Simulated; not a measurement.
# Mg2Ge (Fm-3m): from the cell to its phonons

The cell of Mg2Ge (Fm-3m) is at rest. What are its phonons? After the zone centre comes a 4×4×4 q mesh on a 12×12×12 k mesh.

Program: an electronic-structure code. Level of theory: DFT PBEsol, scalar-relativistic, plane waves, PAW; PAW set soft_1. Results are calculated unless marked as measured.

The database entry behind the starting cell differs from later determinations by our own check (0.1 to 0.3 % short, probably kX units), so it need not match the best structure at ambient conditions.

## 1. The starting structure

The structure is cubic, space group Fm-3m (No. 225). The conventional cell has a = 6.364 Å, b = 6.364 Å, c = 6.364 Å, α = 90.00°, β = 90.00°, γ = 90.00°. Mg has 4 Ge at 2.76 Å nearest. Nearest to Ge lie 8 Mg at 2.76 Å. Farther neighbours are not listed.

Coordinates:

```cif
data_structure
_symmetry_space_group_name_H-M 'Fm-3m'
_symmetry_Int_Tables_number 225
_cell_length_a 6.3639
_cell_length_b 6.3639
_cell_length_c 6.3639
_cell_angle_alpha 90.000
_cell_angle_beta 90.000
_cell_angle_gamma 90.000
_cell_volume 257.73
loop_
_atom_site_label
_atom_site_type_symbol
_atom_site_symmetry_multiplicity
_atom_site_Wyckoff_symbol
_atom_site_fract_x
_atom_site_fract_y
_atom_site_fract_z
_atom_site_occupancy
Mg1 Mg 8 c 0.25000 0.75000 0.75000 1
Ge1 Ge 4 a 0.00000 0.00000 0.00000 1
```

## 2. Zone-centre response

The cell comes from relaxations at this level that are not shown. The zone centre comes first: it holds the modes that light can see, as far as symmetry allows. No field response is asked.

input.yaml reads:

```yaml
crystal:
  lattice:
    - [0.0, 3.1819484349, 3.1819484349]
    - [3.1819484349, 0.0, 3.1819484349]
    - [3.1819484349, 3.1819484349, 0.0]
  atoms:
    - { symbol: Mg, position: [0.25, 0.25, 0.25] }
    - { symbol: Mg, position: [0.75, 0.75, 0.75] }
    - { symbol: Ge, position: [0.0, 0.0, 0.0] }
kpoints:
  mp_grid: { grid: [12, 12, 12] }
hamiltonian:
  xc: pbesol
  pseudopotentials: { kind: paw, paw: { folder: soft_1 }, xc_functional: pbe }
scf:
  occupations: { method: gaussian, width: 0.01 }
output:
  eigenvalues: true
phonons:
  method: dfpt
```

On the command line:

```bash
$ dft run input.yaml --threads 4 --pin off --max-ram 10240MiB --backend cpu --events-out ev --progress --plain --runs-dir out
```

Numbers of over 12 decimals in the logs are rounded to 6 here.

Log:

```text
zone centre: on kpoints.mp_grid the ground state, and the responses unless they are solved on pairs of k-points, stand on 163 of the mesh's 1728 k-points, reduced under 8 symmetry operations, with k and −k counted as one. Each operation leaves every solved displacement unchanged or reverses it
Engine: dft, aarch64-unknown-linux-gnu
Pseudopotentials: kind: paw
Pseudopotential: Mg, paw, valence charge 10, recommended cutoff 420 eV (normal), soft_1/Mg.paw
Pseudopotential: Ge, paw, valence charge 14, recommended cutoff 420 eV (normal), soft_1/Ge.paw
Functional definition: PBEsol
  exchange = pbesol_x
  correlation = pbesol_c
Crystal: 3 atoms, lattice volume = 64.433 Å³
Basis set: ecut = 420 eV, 1243 PW (Γ), exchange–correlation on 64×64×64 points (8 copies of the dense FFT grid, shifted against one another)
Bands: 21, of which v1, the nominal top of the filled ones, is band 17 counted from 1 (16 counted from 0)
Symmetry: 48 space group operations
k-points: 163 of 1728 (irreducible under 8 space group operations, time reversal used)
Non-local potential: Mg, projectors of the file, l = 0: 3, l = 1: 2, l = 2: 1
Non-local potential: Ge, projectors of the file, l = 0: 2, l = 1: 2, l = 2: 3, l = 3: 1
PAW form: soft (Blöchl's): semilocal exchange-correlation on the pseudo side does not see the compensation charge
PAW frozen core: Mg, regenerated for the run's functional, and the local potential with it (the file was generated under x = pbe(κ = 0.804, μ = 0.219515), c = pbe(β = 0.066725))
PAW frozen core: Ge, regenerated for the run's functional, and the local potential with it (the file was generated under x = pbe(κ = 0.804, μ = 0.219515), c = pbe(β = 0.066725))
PAW one-centre angular grid: Mg, 110 points (default); XC on 64 Gauss nodes
PAW one-centre angular grid: Ge, 590 points (default); XC on 64 Gauss nodes
Initial density: superposition of atomic densities (chi_scale 0.1, normalization cell, long waves kept (reshape's long-wave potential 0.00 eV rms))
Initial wavefunctions: pseudopotential atomic-orbital guess
Functional: x = pbesol(κ = 0.804, μ = 0.123457), c = pbesol(β = 0.046)
SCF iter   1: F=—  HF=-8078.548812 eV  |F-HF|=—  |Δ(HF+E_count)|=         —  Δρ=3.26e-2  dr2=5.54e-1  ethr=3.10e-3  ⟨swp⟩=6.1  Hψ=15463  notcnv=0
preconditioner: auto → none  [insulator: Δε(μ)=0.249 eV  Ē_g=7.544 eV  σ=0.010 eV  W_gap=1.00  n_scr=14 (ndim 8)  ℏωp=13.1 eV  f_vac=0.000  D(μ)=0.00/eV (n_scr^D=0)  ε∞_Penn≈4.0]
SCF iter   2: F=—  HF=-8078.453680 eV  |F-HF|=—  |Δ(HF+E_count)|=   9.51e-2  Δρ=1.33e-2  dr2=8.56e-2  ethr=1.63e-3  ⟨swp⟩=2.0  Hψ=6845  notcnv=0
SCF iter   3: F=—  HF=-8078.464515 eV  |F-HF|=—  |Δ(HF+E_count)|=   1.08e-2  Δρ=3.08e-3  dr2=5.19e-3  ethr=2.52e-4  ⟨swp⟩=2.0  Hψ=5542  notcnv=0
SCF iter   4: F=—  HF=-8078.463379 eV  |F-HF|=—  |Δ(HF+E_count)|=   1.14e-3  Δρ=1.35e-3  dr2=4.75e-4  ethr=1.53e-5  ⟨swp⟩=2.5  Hψ=5745  notcnv=0
SCF iter   5: F=—  HF=-8078.463705 eV  |F-HF|=—  |Δ(HF+E_count)|=   3.26e-4  Δρ=2.64e-4  dr2=4.32e-5  ethr=1.40e-6  ⟨swp⟩=2.0  Hψ=5538  notcnv=0
SCF iter   6: F=—  HF=-8078.463689 eV  |F-HF|=—  |Δ(HF+E_count)|=   1.55e-5  Δρ=1.20e-5  dr2=3.45e-8  ethr=1.27e-7  ⟨swp⟩=2.0  Hψ=4890  notcnv=0
SCF iter   7: F=—  HF=-8078.463689 eV  |F-HF|=—  |Δ(HF+E_count)|=   5.53e-7  Δρ=2.38e-6  dr2=1.11e-9  ethr=1.01e-10  ⟨swp⟩=2.0  Hψ=6194  notcnv=0
SCF iter   8: F=—  HF=-8078.463689 eV  |F-HF|=—  |Δ(HF+E_count)|=   1.02e-9  Δρ=1.60e-7  dr2=1.07e-11  ethr=3.26e-12  ⟨swp⟩=2.0  Hψ=4749  notcnv=0
SCF iter   9: F=-8078.463689 eV  HF=-8078.463689 eV  |F-HF|=0.00e0  |Δ(HF+E_count)|=  2.73e-12  Δρ=2.18e-8  dr2=1.07e-13  ethr=1.00e-12  ⟨swp⟩=5.2  Hψ=13894  notcnv=0
the search or the solves at the SCF's close seem to have found levels that the self-consistency loop had missed (the run counts 2). By its estimate they hold under 1e-12 electrons; where the run keeps them, the occupations were computed again with them
SCF 1 converged in 9 iterations: F = -8078.463689 eV  dr2 = 1.07e-13
  greatest PAW one-centre occupation: 1.000 electrons in one spin orbital (limit 2), on the Mg atom at site 1 (counted from 0), in its partial waves of l = 0
DFPT response loops at Γ: preconditioner auto → Resta (q_TF=auto, 2.453 Å⁻¹)  ε∞=27.0 (no band partly filled); β = 1.00, the filter's whole step (`scf.mixing.beta` (0.50) is not read by the response loops at its default; to damp them type it under 1.00, their step now; it binds the ground state too); Broyden in place of MSR1
SCF converged after 9 iterations
Free energy (F): -8078.463689 eV
Harris-Foulkes:  -8078.463689 eV  (|F-HF|=0.00e0)
Internal energy: -8078.463689 eV  (E = F + TS)
E sigma→0 (E₀):  -8078.463689 eV
Fermi energy:    6.899448 eV
--- Per-component energies (eV) ---
  E_band       = -849.873051
  E_kinetic    = 233.665667
  E_local      = -5694.014641  (includes V_loc(G=0)·N_el)
  E_nonlocal   = 610.535273
  E_hartree    = 2255.345863
  E_xc         = -124.033770
  E_vxc        = -133.843977  (∫ρ·V_xc dr)
  E_paw        = -2552.256151  (= ΣΔE_a)
  E_vpaw       = -376.906768  (= ΣTr[D̂ρ^β])
  E_aug_tail   = -0.000311  (compensation charges beyond the density's cutoff)
  E_ewald      = -2808.741283
  E_core_change = 1.035662  (= ΣΔE_core)
  E_smearing   = -0.000000  (= −TS)
  E_closure    = -0.000000  (closes the sum)
  Σ components = -8078.463689   (vs F -8078.463689, Δ=0.00e0)
--- Band table (eV; the first three rows and the last of 163) ---
  k-point 0: bands = [... 13 lower, -2.9327, 6.8582, 6.8582, 6.8582, 7.8925, 9.6980, 9.6980, 9.6980]
  k-point 1: bands = [... 13 lower, -2.8739, 6.0739, 6.7823, 6.7823, 8.3838, 9.8366, 9.8366, 9.8598]
  k-point 2: bands = [... 13 lower, -2.7023, 4.9296, 6.6061, 6.6061, 8.4873, 10.1046, 10.1046, 10.6333]
  k-point 162: bands = [... 13 lower, -1.1870, 3.1719, 3.1719, 4.1244, 9.5963, 10.5904, 10.6732, 10.6732]
--- Phonons (Γ-DFPT): 2 representative perturbations + reference, on 163 of 1728 k-points (Σ response iterations 6) ---
  k mesh reduced under 8 symmetry operations, with k and −k counted as one. Each operation leaves every solved displacement unchanged or reverses it
  ASR residual: 2.300e-5 → 0.000e0 eV/Å²; symmetrization residual: 4.904e-7 eV/Å²
  ASR residual per site (eV/Å²): 2.30e-5 2.30e-5 7.21e-7
  Γ frequencies (cm⁻¹): 0.00 0.00 0.00 215.80 215.80 215.80 255.43 255.43 255.43
  non-analytic LO–TO correction: not included (Born effective charges unavailable; polar crystals: no LO–TO splitting at Γ)
```

The job ended after 15 s (4 threads of Arm Neoverse V2, shared host; peak memory 0.84 GiB; 55 s of CPU time).

In the SCF lines HF is the Harris–Foulkes energy and dr2 the Hartree energy of the density residual, in eV; the loop may stop once dr2 is under the threshold and the program's other checks hold. Hψ counts applications of the Hamiltonian.

This step gave:

```
gap on the k-mesh                                       : 0.08256 eV
volume per atom                                         : 21.48 Å³
sum-rule residual before enforcement                    : 2.30e-5 eV/Å²
point group                                             : m-3m
highest optical mode at the zone centre (no LO-TO term) : 255.4 cm⁻¹
lowest optical zone-centre mode                         : 215.8 cm⁻¹
```

Without the LO-TO term. Patterns of degenerate modes are one choice out of their space. Modes at Γ, with each element's share of the kinetic energy:

| mode | frequency (cm⁻¹) | symmetry | Mg % | Ge % |
| --- | --- | --- | --- | --- |
| 1 | 0.0 | acoustic | 40 | 60 |
| 2 | 0.0 | acoustic | 40 | 60 |
| 3 | 0.0 | acoustic | 40 | 60 |
| 4 | 215.8 | T1u | 60 | 40 |
| 5 | 215.8 | T1u | 60 | 40 |
| 6 | 215.8 | T1u | 60 | 40 |
| 7 | 255.4 | T2g | 100 | 0 |
| 8 | 255.4 | T2g | 100 | 0 |
| 9 | 255.4 | T2g | 100 | 0 |

Displacements in mode 6 (215.8 cm⁻¹), the largest set to 1:
```
Mg1  0.00 -0.40 -1.00
Mg2  0.00 -0.40 -1.00
Ge3  0.00  0.27  0.67
```

Displacements in mode 8 (255.4 cm⁻¹), the largest set to 1:
```
Mg1  1.00  0.00  0.00
Mg2 -1.00  0.00  0.00
Ge3  0.00  0.00  0.00
```

Before it was imposed, the acoustic sum rule was missed by 2.3e-5 eV/Å². Small misses are needed for a sound result but don't prove that mesh and cutoff are converged. The lowest optical mode is real, 216 cm⁻¹.

(Continued in part 2 of 2.)

[Logs are printed without paths, hosts, clocks, repeated set-up lines and the standing remarks that a program may print on its own settings, such as how far it seeks lower states.]

[Hosts, paths, dates, database ids (printed as entryN), source tags and the programs' standing remarks are cut or masked in the printed files.]
